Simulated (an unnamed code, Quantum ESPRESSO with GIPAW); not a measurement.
# RbPO3: working out the 87Rb quadrupolar coupling

A plane-wave PAW calculation (PBEsol, the unnamed code) gives this electric field gradient, in 10²¹ V/m² and Cartesian axes, at one Rb site of RbPO3 (atom 1; RbO6; site symmetry m2m):

```
      0.8608        0.0000        0.0000
      0.0000        2.3692        0.0000
      0.0000        0.0000       -3.2300
```

87Rb has spin 3/2, Q = 0.1335 barn and |γ|/2π = 13.9814 MHz/T. The cell is the Cmcm form of a database entry, atoms relaxed, static and at 0 K. The PAW files were made for PBE.

**Task.** Find C_Q, η_Q and ν_Q, and the shift and width of the central transition under fast MAS at 14.1 T and 18.8 T.

1. The tensor is symmetric and traceless. Its eigenvalues, ordered by size, are V_xx = 0.8608, V_yy = 2.3692 and V_zz = -3.2300.

2. η_Q = (V_xx − V_yy)/V_zz = 0.467.

3. C_Q = eQV_zz/h. One unit of 10²¹ V/m² with one barn gives 24.18 MHz, so C_Q = 24.18 × 0.1335 × −3.2300 = -10.426 MHz. A spectrum shows its size, not its sign.

4. ν_Q = 3C_Q/[2I(2I−1)] = 5.213 MHz in size, and P_Q = |C_Q|√(1 + η²/3) = 10.799 MHz.

5. The resonances lie at ν0 = 197.14 and 262.85 MHz, so ν_Q/ν0 is 0.026 at most and second order holds. The centre of gravity moves by δ_Q = −(3/40)(P_Q/ν0)² F × 10⁶ ppm, with F = [I(I+1) − 3/4]/[I²(2I−1)²] = 0.3333: -75.0 ppm at 14.1 T and -42.2 ppm at 18.8 T.

6. Summing the second-order term over orientations gives a full width of 174 ppm (34 kHz) and 97.9 ppm (26 kHz). In ppm both fall as 1/B²: (14.1/18.8)² = 0.562. The spinning rate must pass the static width for this shape to show cleanly.

Run time: 1.5 s on 4 threads of Arm Neoverse V2, shared host (unnamed code, SCF and fields at the nuclei, PBEsol, RbPO3, 10 atoms, k-mesh 3×3×4, cutoff 420 eV).

[Banner, clock, file and message-heading lines were taken out of the pw.x and gipaw.x logs.]

[Logs are printed without paths, hosts, clocks, repeated set-up lines and the standing remarks that a program may print on its own settings, such as how far it seeks lower states.]

[Hosts, paths, dates, database ids (printed as entryN), source tags and the programs' standing remarks are cut or masked in the printed files.]

[This study's Quantum ESPRESSO runs used a patched development version (8.0dev).]
